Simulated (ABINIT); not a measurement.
# A GW chain in ABINIT: NiO2 (P-3m1), part 2 of 3

Aim: the G0W0 gap of NiO2 (P-3m1) on LDA, step by step.

ABINIT 10.8.3.22 (patched build); LDA and many-body steps on it, plane waves. Known limits of the many-body steps: not at the basis limit; no spin polarisation; d states lean on the start; coarse k mesh.

So far. Step 2 (Ground state): The gap is indirect, with the least direct gap 0.18 eV higher.

## 3. Bands along the symmetry lines

Level of this step: DFT, LDA, plane waves, norm-conserving pseudopotentials (ABINIT).

The cheap functional maps the bands first; the places of the edges decide which points the dearer methods must see.

Input file run.abi:

```
acell 3*1.0 Angstrom
rprim 
  2.798781865034 -0.000000000008 0.000000000000
  -1.399390932510 2.423816194775 0.000000000000
  0.000000000000 0.000000000000 4.618273000000
ntypat 2
znucl 28 8
natom 3
typat 1 2 2
xred 
  0.000000000000 0.000000000000 0.500000000000
  0.666666666667 0.333333333333 0.706039000000
  0.333333333333 0.666666666667 0.293961000000
pp_dirpath "pseudos"
pseudos "Ni.upf, O.upf"
ecut 45
iscf -2
irdden 1
kptopt 0
nkpt 75
kpt 
  0.00000000 0.00000000 0.00000000
  0.06250000 0.00000000 0.00000000
  0.12500000 0.00000000 0.00000000
  0.18750000 0.00000000 0.00000000
  0.25000000 0.00000000 0.00000000
  0.31250000 0.00000000 0.00000000
  0.37500000 0.00000000 0.00000000
  0.43750000 0.00000000 0.00000000
  0.50000000 0.00000000 0.00000000
  0.47916667 0.04166667 0.00000000
  0.45833333 0.08333333 0.00000000
  0.43750000 0.12500000 0.00000000
  0.41666666 0.16666666 0.00000000
  0.39583333 0.20833333 0.00000000
  0.37500000 0.25000000 0.00000000
  0.35416666 0.29166666 0.00000000
  0.33333333 0.33333333 0.00000000
  0.29166666 0.29166666 0.00000000
  0.25000000 0.25000000 0.00000000
  0.20833333 0.20833333 0.00000000
  0.16666666 0.16666666 0.00000000
  0.12500000 0.12500000 0.00000000
  0.08333333 0.08333333 0.00000000
  0.04166667 0.04166667 0.00000000
  0.00000000 0.00000000 0.00000000
  0.00000000 0.00000000 0.06250000
  0.00000000 0.00000000 0.12500000
  0.00000000 0.00000000 0.18750000
  0.00000000 0.00000000 0.25000000
  0.00000000 0.00000000 0.31250000
  0.00000000 0.00000000 0.37500000
  0.00000000 0.00000000 0.43750000
  0.00000000 0.00000000 0.50000000
  0.06250000 0.00000000 0.50000000
  0.12500000 0.00000000 0.50000000
  0.18750000 0.00000000 0.50000000
  0.25000000 0.00000000 0.50000000
  0.31250000 0.00000000 0.50000000
  0.37500000 0.00000000 0.50000000
  0.43750000 0.00000000 0.50000000
  0.50000000 0.00000000 0.50000000
  0.47916667 0.04166667 0.50000000
  0.45833333 0.08333333 0.50000000
  0.43750000 0.12500000 0.50000000
  0.41666666 0.16666666 0.50000000
  0.39583333 0.20833333 0.50000000
  0.37500000 0.25000000 0.50000000
  0.35416666 0.29166666 0.50000000
  0.33333333 0.33333333 0.50000000
  0.29166666 0.29166666 0.50000000
  0.25000000 0.25000000 0.50000000
  0.20833333 0.20833333 0.50000000
  0.16666666 0.16666666 0.50000000
  0.12500000 0.12500000 0.50000000
  0.08333333 0.08333333 0.50000000
  0.04166667 0.04166667 0.50000000
  0.00000000 0.00000000 0.50000000
  0.50000000 0.00000000 0.50000000
  0.50000000 0.00000000 0.43750000
  0.50000000 0.00000000 0.37500000
  0.50000000 0.00000000 0.31250000
  0.50000000 0.00000000 0.25000000
  0.50000000 0.00000000 0.18750000
  0.50000000 0.00000000 0.12500000
  0.50000000 0.00000000 0.06250000
  0.50000000 0.00000000 0.00000000
  0.33333333 0.33333333 0.50000000
  0.33333333 0.33333333 0.43750000
  0.33333333 0.33333333 0.37500000
  0.33333333 0.33333333 0.31250000
  0.33333333 0.33333333 0.25000000
  0.33333333 0.33333333 0.18750000
  0.33333333 0.33333333 0.12500000
  0.33333333 0.33333333 0.06250000
  0.33333333 0.33333333 0.00000000
istwfk *1
nband 22
nbdbuf 2
tolwfr 1e-08
nstep 40
prtwf 0
prtvol 0
indata_prefix "in"
outdata_prefix "out"
tmpdata_prefix "tmp"
```

Launch:

```sh
$ abinit run.abi > log
```

Numbers of over 12 decimals in the logs are rounded to 6 here.

Output:

```text
.Version 10.8.3.22 of ABINIT. v10.8.2 released Aug 2026.

 Symmetries : space group P-3 m 1 (#164); Bravais hP (primitive hexag.)
[... echo of the input left out ...]
== DATASET  1 ==================================================================
-   mpi_nproc: 1, omp_nthreads: -1 (-1 if OMP is not activated)

--- !DatasetInfo
iteration_state: {dtset: 1, }
dimensions: {natom: 3, nkpt: 75, mband: 22, nsppol: 1, nspinor: 1, nspden: 1, mpw: 3078, }
cutoff_energies: {ecut:  45.0, pawecutdg:  -1.0, }
electrons: {nelect:   3.00000000E+01, charge:   0.00000000E+00, occopt:   1.00000000E+00, tsmear:   1.00000000E-02, }

 Real(R)+Recip(G) space primitive vectors, cartesian coordinates (Bohr,Bohr^-1):
 R(1)=  5.2889312  0.0000000  0.0000000  G(1)=  0.1890741  0.1091620  0.0000000
 R(2)= -2.6444656  4.5803488  0.0000000  G(2)=  0.0000000  0.2183240  0.0000000
 R(3)=  0.0000000  0.0000000  8.7272711  G(3)=  0.0000000  0.0000000  0.1145834
 Unit cell volume ucvol=  2.1141945E+02 bohr^3
 Angles (23,13,12)=  9.00000000E+01  9.00000000E+01  1.20000000E+02 degrees

 getcut: wavevector=  0.0000  0.0000  0.0000  ngfft=  32  32  54
         ecut(hartree)=     45.000   => boxcut(ratio)=   2.00360

--- Pseudopotential description ------------------------------------------------
- Ni Generated using ONCVPSP code by D. R. Hamann
- 28.00000  18.00000  201201                  znucl, zion, pspdat
12 -1012 2 -1 1340                            pspcod,pspxc,lmax,lloc,mmax
     nproj     2     2     2
  pspatm : epsatm=   19.67681024
         --- l  ekb(1:nproj) -->
             0    6.226005   -0.252128
             1   -2.909097   -0.412436
             2   -7.303617   -2.558883
 pspatm: atomic psp has been read  and splines computed

- O Generated using ONCVPSP code by D. R. Hamann
-  8.00000   6.00000  201201                  znucl, zion, pspdat
12 -1012 2 -1 926                             pspcod,pspxc,lmax,lloc,mmax
     nproj     2     2     1
  pspatm : epsatm=    6.27558587
         --- l  ekb(1:nproj) -->
[...]
2   -1.033686
 pspatm: atomic psp has been read  and splines computed

--------------------------------------------------------------------------------

================================================================================
 prteigrs : about to open file out_EIG
 Non-SCF case, kpt    1 (  0.00000  0.00000  0.00000), residuals and eigenvalues=
  7.41E-09  4.11E-09  8.51E-09  6.28E-09  2.41E-09  6.99E-09  4.49E-09  2.21E-09
  3.33E-09  1.39E-09  1.95E-09  5.29E-09  8.20E-09  9.85E-09  2.69E-09  6.12E-09
  3.01E-09  6.34E-09  6.93E-09  3.19E-09  3.91E-09  3.62E-09
 -3.6924E+00 -2.2536E+00 -2.2536E+00 -2.2446E+00 -6.0474E-01 -5.1214E-01
 -1.0664E-01 -9.6682E-02 -9.6682E-02  3.2458E-02  3.2458E-02  6.6204E-02
[...]
5.0694E-01  6.4179E-01  8.2470E-01  8.2470E-01
[...]
5.1432E-01  6.4201E-01  8.0588E-01  8.2898E-01
 Non-SCF case, kpt    3 (  0.12500  0.00000  0.00000), residuals and eigenvalues=
[...]
5.3437E-01  6.4247E-01  7.6624E-01  8.4067E-01
[...]
Non-SCF case, kpt   74 (  0.33333  0.33333  0.06250), residuals and eigenvalues=
[...]
Non-SCF case, kpt   75 (  0.33333  0.33333  0.00000), residuals and eigenvalues=
[...]
--- !ResultsGS
iteration_state: {dtset: 1, }
comment   : Summary of ground state results
lattice_vectors:
- [  5.2889312,  -0.0000000,   0.0000000, ]
- [ -2.6444656,   4.5803488,   0.0000000, ]
- [  0.0000000,   0.0000000,   8.7272711, ]
lattice_lengths: [   5.28893,    5.28893,    8.72727, ]
lattice_angles: [ 90.000,  90.000, 120.000, ] # degrees, (23, 13, 12)
lattice_volume:   2.1141945E+02
convergence: {deltae:  0.000E+00, res2:  0.000E+00, residm:  9.998E-09, diffor:  0.000E+00, }
etotal    :  -2.00597450E+02
entropy   :   0.00000000E+00
fermie    :   1.10219697E-01
cartesian_stress_tensor: null
pressure_GPa: null
xred      :
- [  0.0000E+00,   0.0000E+00,   5.0000E-01, Ni]
- [  6.6667E-01,   3.3333E-01,   7.0604E-01,  O]
- [  3.3333E-01,   6.6667E-01,   2.9396E-01,  O]
cartesian_forces: null
force_length_stats: {min: null, max: null, mean: null, }

 Integrated electronic density in atomic spheres:
 ------------------------------------------------
 Atom  Sphere_radius  Integrated_density
[...]
================================================================================

 ----iterations are completed or convergence reached----

 Mean square residual over all n,k,spin=   50.352E-10; max=  99.984E-10
 reduced coordinates (array xred) for    3 atoms
[...]
0.666666666667      0.333333333333      0.706039000000
       0.333333333333      0.666666666667      0.293961000000

 cartesian coordinates (angstrom) at end:
[...]
2      1.399391     0.807939     3.260681
    3      4.67e-12     1.615877     1.357592
 length scales=  1.889726125908  1.889726125908  1.889726125908 bohr
              =  1.000000000000  1.000000000000  1.000000000000 angstroms
 prteigrs : about to open file out_EIG
 Eigenvalues (hartree) for nkpt=  75  k points:
 kpt#   1, nband= 22, wtk=  1.00000, kpt=  0.0000  0.0000  0.0000 (reduced coord)
[...]
kpt#   2, nband= 22, wtk=  1.00000, kpt=  0.0625  0.0000  0.0000 (reduced coord)
[...]
kpt#   3, nband= 22, wtk=  1.00000, kpt=  0.1250  0.0000  0.0000 (reduced coord)
[...]
kpt#  74, nband= 22, wtk=  1.00000, kpt=  0.3333  0.3333  0.0625 (reduced coord)
[...]
0.15295    0.60773    0.64381    0.64381    0.65609    0.73842
 kpt#  75, nband= 22, wtk=  1.00000, kpt=  0.3333  0.3333  0.0000 (reduced coord)
  -3.69218   -2.25493   -2.25493   -2.24433   -0.52613   -0.52613   -0.09797   -0.09797
  -0.08433   -0.02101   -0.02101    0.00502    0.04482    0.08371    0.08371    0.15252
   0.15252    0.60822    0.64328    0.64328    0.65773    0.73389

== END DATASET(S) ==============================================================
================================================================================

 -outvars: echo values of variables after computation  --------
            nband          22
             nkpt          75
          spgroup         164
 [... the other variables as echoed above ...]

 Calculation completed.
```

It took 52 s on 1 MPI rank of Arm Neoverse V2, shared host; peak memory 0.13 GiB.

This step gave:

- gap: 0.9170 eV
- k of the valence top: 0.125, 0, 0.5
- k of the conduction bottom: 0.25, 0, 0.5
- least direct gap: 1.203 eV

The gap is 0.917 eV, +0.042 eV from the run before at this level.

The electronic bands at the labelled points (eV, zero at the top of the highest filled band):

```
    point  band 12  band 13  band 14  band 15  band 16  band 17  band 18  band 19
        Γ    -1.20    -1.20    -0.87    -0.42     2.05     2.05     7.40    10.79
  halfway    -1.55    -0.87    -0.78    -0.48     1.09     1.84     9.62    13.05
        M    -2.31    -1.70    -1.67    -1.01     1.43     2.00    12.15    12.97
  halfway    -2.55    -1.67    -1.28    -0.66     1.31     1.50    13.05    13.26
        K    -2.87    -1.78    -0.72    -0.72     1.15     1.15    13.55    14.50
  halfway    -1.46    -1.34    -0.67    -0.31     1.30     1.40    10.22    13.77
        Γ    -1.20    -1.20    -0.87    -0.42     2.05     2.05     7.40    10.79
  halfway    -1.59    -1.22    -1.22    -0.18     2.07     2.07     8.11    10.58
        A    -2.12    -1.24    -1.24    -0.10     2.09     2.09     9.53     9.60
  halfway    -1.51    -1.14    -0.85    -0.33     0.92     1.81    10.69    11.51
        L    -1.70    -1.70    -1.67    -1.09     1.43     1.91    11.38    12.52
  halfway    -2.35    -1.67    -1.16    -0.81     1.46     1.59    12.17    13.30
        H    -3.14    -1.77    -0.83    -0.83     1.45     1.45    13.18    14.42
  halfway    -1.45    -1.31    -0.64    -0.48     0.98     1.57    11.04    12.03
        A    -2.12    -1.24    -1.24    -0.10     2.09     2.09     9.53     9.60
jump to L    -1.70    -1.70    -1.67    -1.09     1.43     1.91    11.38    12.52
  halfway    -2.02    -1.70    -1.66    -1.04     1.44     1.95    11.66    12.75
        M    -2.31    -1.70    -1.67    -1.01     1.43     2.00    12.15    12.97
jump to H    -3.14    -1.77    -0.83    -0.83     1.45     1.45    13.18    14.42
  halfway    -3.00    -1.77    -0.78    -0.78     1.30     1.30    13.36    14.55
        K    -2.87    -1.78    -0.72    -0.72     1.15     1.15    13.55    14.50
```

## 4. Empty states on the mesh, 3×3×2 mesh, 71 bands

The sums over transitions need many empty states on a uniform mesh; this step solves for them.

Input file run.abi:

```
acell 3*1.0 Angstrom
rprim 
  2.798781865034 -0.000000000008 0.000000000000
  -1.399390932510 2.423816194775 0.000000000000
  0.000000000000 0.000000000000 4.618273000000
ntypat 2
znucl 28 8
natom 3
typat 1 2 2
xred 
  0.000000000000 0.000000000000 0.500000000000
  0.666666666667 0.333333333333 0.706039000000
  0.333333333333 0.666666666667 0.293961000000
pp_dirpath "pseudos"
pseudos "Ni.upf, O.upf"
ecut 45
ngkpt 3 3 2
nshiftk 1
shiftk 0 0 0
kptopt 1
chksymbreak 0
iscf -2
irdden 1
istwfk *1
nband 71
nbdbuf 6
tolwfr 1e-09
nstep 60
prtvol 0
indata_prefix "in"
outdata_prefix "out"
tmpdata_prefix "tmp"
```

Launch:

```sh
$ abinit run.abi > log
```

Output:

```text
.Version 10.8.3.22 of ABINIT. v10.8.2 released Aug 2026.

 Symmetries : space group P-3 m 1 (#164); Bravais hP (primitive hexag.)
[... echo of the input left out ...]
== DATASET  1 ==================================================================
-   mpi_nproc: 1, omp_nthreads: -1 (-1 if OMP is not activated)

--- !DatasetInfo
iteration_state: {dtset: 1, }
dimensions: {natom: 3, nkpt: 6, mband: 71, nsppol: 1, nspinor: 1, nspden: 1, mpw: 3078, }
cutoff_energies: {ecut:  45.0, pawecutdg:  -1.0, }
electrons: {nelect:   3.00000000E+01, charge:   0.00000000E+00, occopt:   1.00000000E+00, tsmear:   1.00000000E-02, }

 Real(R)+Recip(G) space primitive vectors, cartesian coordinates (Bohr,Bohr^-1):
 R(1)=  5.2889312  0.0000000  0.0000000  G(1)=  0.1890741  0.1091620  0.0000000
 R(2)= -2.6444656  4.5803488  0.0000000  G(2)=  0.0000000  0.2183240  0.0000000
 R(3)=  0.0000000  0.0000000  8.7272711  G(3)=  0.0000000  0.0000000  0.1145834
 Unit cell volume ucvol=  2.1141945E+02 bohr^3
 Angles (23,13,12)=  9.00000000E+01  9.00000000E+01  1.20000000E+02 degrees

 getcut: wavevector=  0.0000  0.0000  0.0000  ngfft=  32  32  54
         ecut(hartree)=     45.000   => boxcut(ratio)=   2.00360

--- Pseudopotential description ------------------------------------------------
- Ni Generated using ONCVPSP code by D. R. Hamann
- 28.00000  18.00000  201201                  znucl, zion, pspdat
12 -1012 2 -1 1340                            pspcod,pspxc,lmax,lloc,mmax
     nproj     2     2     2
  pspatm : epsatm=   19.67681024
         --- l  ekb(1:nproj) -->
             0    6.226005   -0.252128
             1   -2.909097   -0.412436
             2   -7.303617   -2.558883
 pspatm: atomic psp has been read  and splines computed

- O Generated using ONCVPSP code by D. R. Hamann
-  8.00000   6.00000  201201                  znucl, zion, pspdat
12 -1012 2 -1 926                             pspcod,pspxc,lmax,lloc,mmax
     nproj     2     2     1
  pspatm : epsatm=    6.27558587
         --- l  ekb(1:nproj) -->
[...]
2   -1.033686
 pspatm: atomic psp has been read  and splines computed

--------------------------------------------------------------------------------

================================================================================
 prteigrs : about to open file out_EIG
 Non-SCF case, kpt    1 (  0.00000  0.00000  0.00000), residuals and eigenvalues=
  9.56E-10  1.85E-10  3.04E-10  1.94E-10  8.77E-10  4.58E-11  1.78E-10  1.04E-10
  6.54E-10  1.38E-10  9.89E-11  1.74E-10  8.79E-10  9.15E-11  4.12E-10  1.20E-10
  1.03E-10  4.96E-10  5.89E-10  1.93E-10  3.06E-10  8.56E-10  1.12E-10  9.31E-10
[...]
3.85E-10  7.50E-10  7.64E-10  9.57E-08  5.93E-07  4.35E-05  2.64E-04
 -3.6924E+00 -2.2536E+00 -2.2536E+00 -2.2446E+00 -6.0474E-01 -5.1214E-01
 -1.0664E-01 -9.6682E-02 -9.6682E-02  3.2458E-02  3.2458E-02  6.6204E-02
  6.6204E-02  7.8321E-02  9.5069E-02  1.8551E-01  1.8551E-01  3.8236E-01
[...]
2.5296E+00  2.5868E+00  2.5868E+00  2.5988E+00  2.6839E+00  2.7795E+00
  2.8463E+00  2.8463E+00  2.9454E+00  2.9454E+00  2.9482E+00  2.9482E+00
  2.9791E+00  3.0119E+00  3.0119E+00  3.0604E+00  3.0643E+00
 prteigrs : prtvol=0 or 1, do not print more k-points.

--- !ResultsGS
iteration_state: {dtset: 1, }
comment   : Summary of ground state results
lattice_vectors:
- [  5.2889312,  -0.0000000,   0.0000000, ]
- [ -2.6444656,   4.5803488,   0.0000000, ]
- [  0.0000000,   0.0000000,   8.7272711, ]
lattice_lengths: [   5.28893,    5.28893,    8.72727, ]
lattice_angles: [ 90.000,  90.000, 120.000, ] # degrees, (23, 13, 12)
lattice_volume:   2.1141945E+02
convergence: {deltae:  0.000E+00, res2:  0.000E+00, residm:  9.834E-10, diffor:  0.000E+00, }
etotal    :  -2.00597450E+02
entropy   :   0.00000000E+00
fermie    :   1.10219697E-01
cartesian_stress_tensor: null
pressure_GPa: null
xred      :
- [  0.0000E+00,   0.0000E+00,   5.0000E-01, Ni]
- [  6.6667E-01,   3.3333E-01,   7.0604E-01,  O]
- [  3.3333E-01,   6.6667E-01,   2.9396E-01,  O]
cartesian_forces: null
force_length_stats: {min: null, max: null, mean: null, }

 Integrated electronic density in atomic spheres:
 ------------------------------------------------
 Atom  Sphere_radius  Integrated_density
[...]
================================================================================

 ----iterations are completed or convergence reached----

 Mean square residual over all n,k,spin=   39.318E-11; max=  98.343E-11
 reduced coordinates (array xred) for    3 atoms
[...]
0.666666666667      0.333333333333      0.706039000000
       0.333333333333      0.666666666667      0.293961000000

 cartesian coordinates (angstrom) at end:
    1      0.000000     0.000000     2.309137
    2      1.399391     0.807939     3.260681
    3      4.67e-12     1.615877     1.357592
 length scales=  1.889726125908  1.889726125908  1.889726125908 bohr
              =  1.000000000000  1.000000000000  1.000000000000 angstroms
 prteigrs : about to open file out_EIG
 Eigenvalues (hartree) for nkpt=   6  k points:
 kpt#   1, nband= 71, wtk=  0.05556, kpt=  0.0000  0.0000  0.0000 (reduced coord)
[...]
2.17720    2.19022    2.27793    2.31085    2.47385    2.47385    2.52959    2.58680
   2.58680    2.59883    2.68390    2.77947    2.84635    2.84635    2.94540    2.94540
   2.94818    2.94818    2.97906    3.01195    3.01195    3.06039    3.06434
 prteigrs : prtvol=0 or 1, do not print more k-points.

== END DATASET(S) ==============================================================
================================================================================

 -outvars: echo values of variables after computation  --------
            nband          71
             nkpt           6
          spgroup         164
 [... the other variables as echoed above ...]

 Calculation completed.
```

Wall time 19 s (1 MPI rank); peak memory 0.08 GiB.

Numbers from this step:

| Quantity | Value |
| --- | --- |
| gap | 1.123 eV |
| k of the valence top | 0, 0, 0.5 |
| k of the conduction bottom | 0.3333, 0, 0.5 |
| least direct gap | 1.661 eV |
| k points computed | 6 |
| lowest point of the top converged band, above the valence top | 69.9510 eV |

On this mesh the gap is 1.123 eV. The earlier step found 0.875 eV, so this mesh misses an edge.

[end of part 2 of 3]

[Paths, hosts, dates, memory and timing lines, banners, echoed tables and standing remarks are left out of the program output.]

[Logs are printed without paths, hosts, clocks, repeated set-up lines and the standing remarks that a program may print on its own settings, such as how far it seeks lower states.]

[Runs of the session that timed out or met a known fault of the program may be left out.]

[Hosts, paths, dates, database ids (printed as entryN), source tags and the programs' standing remarks are cut or masked in the printed files.]

[G0W0 gaps are taken among the corrected bands and points alone; a level outside them can change the order at an edge.]

[Where the unnamed code stands beside ABINIT at settings called matched, ABINIT's density can come from a denser mesh and the files from another edition; pairs whose starting gaps differed by over 0.03 eV were left out, so agreement reads better than it is.]
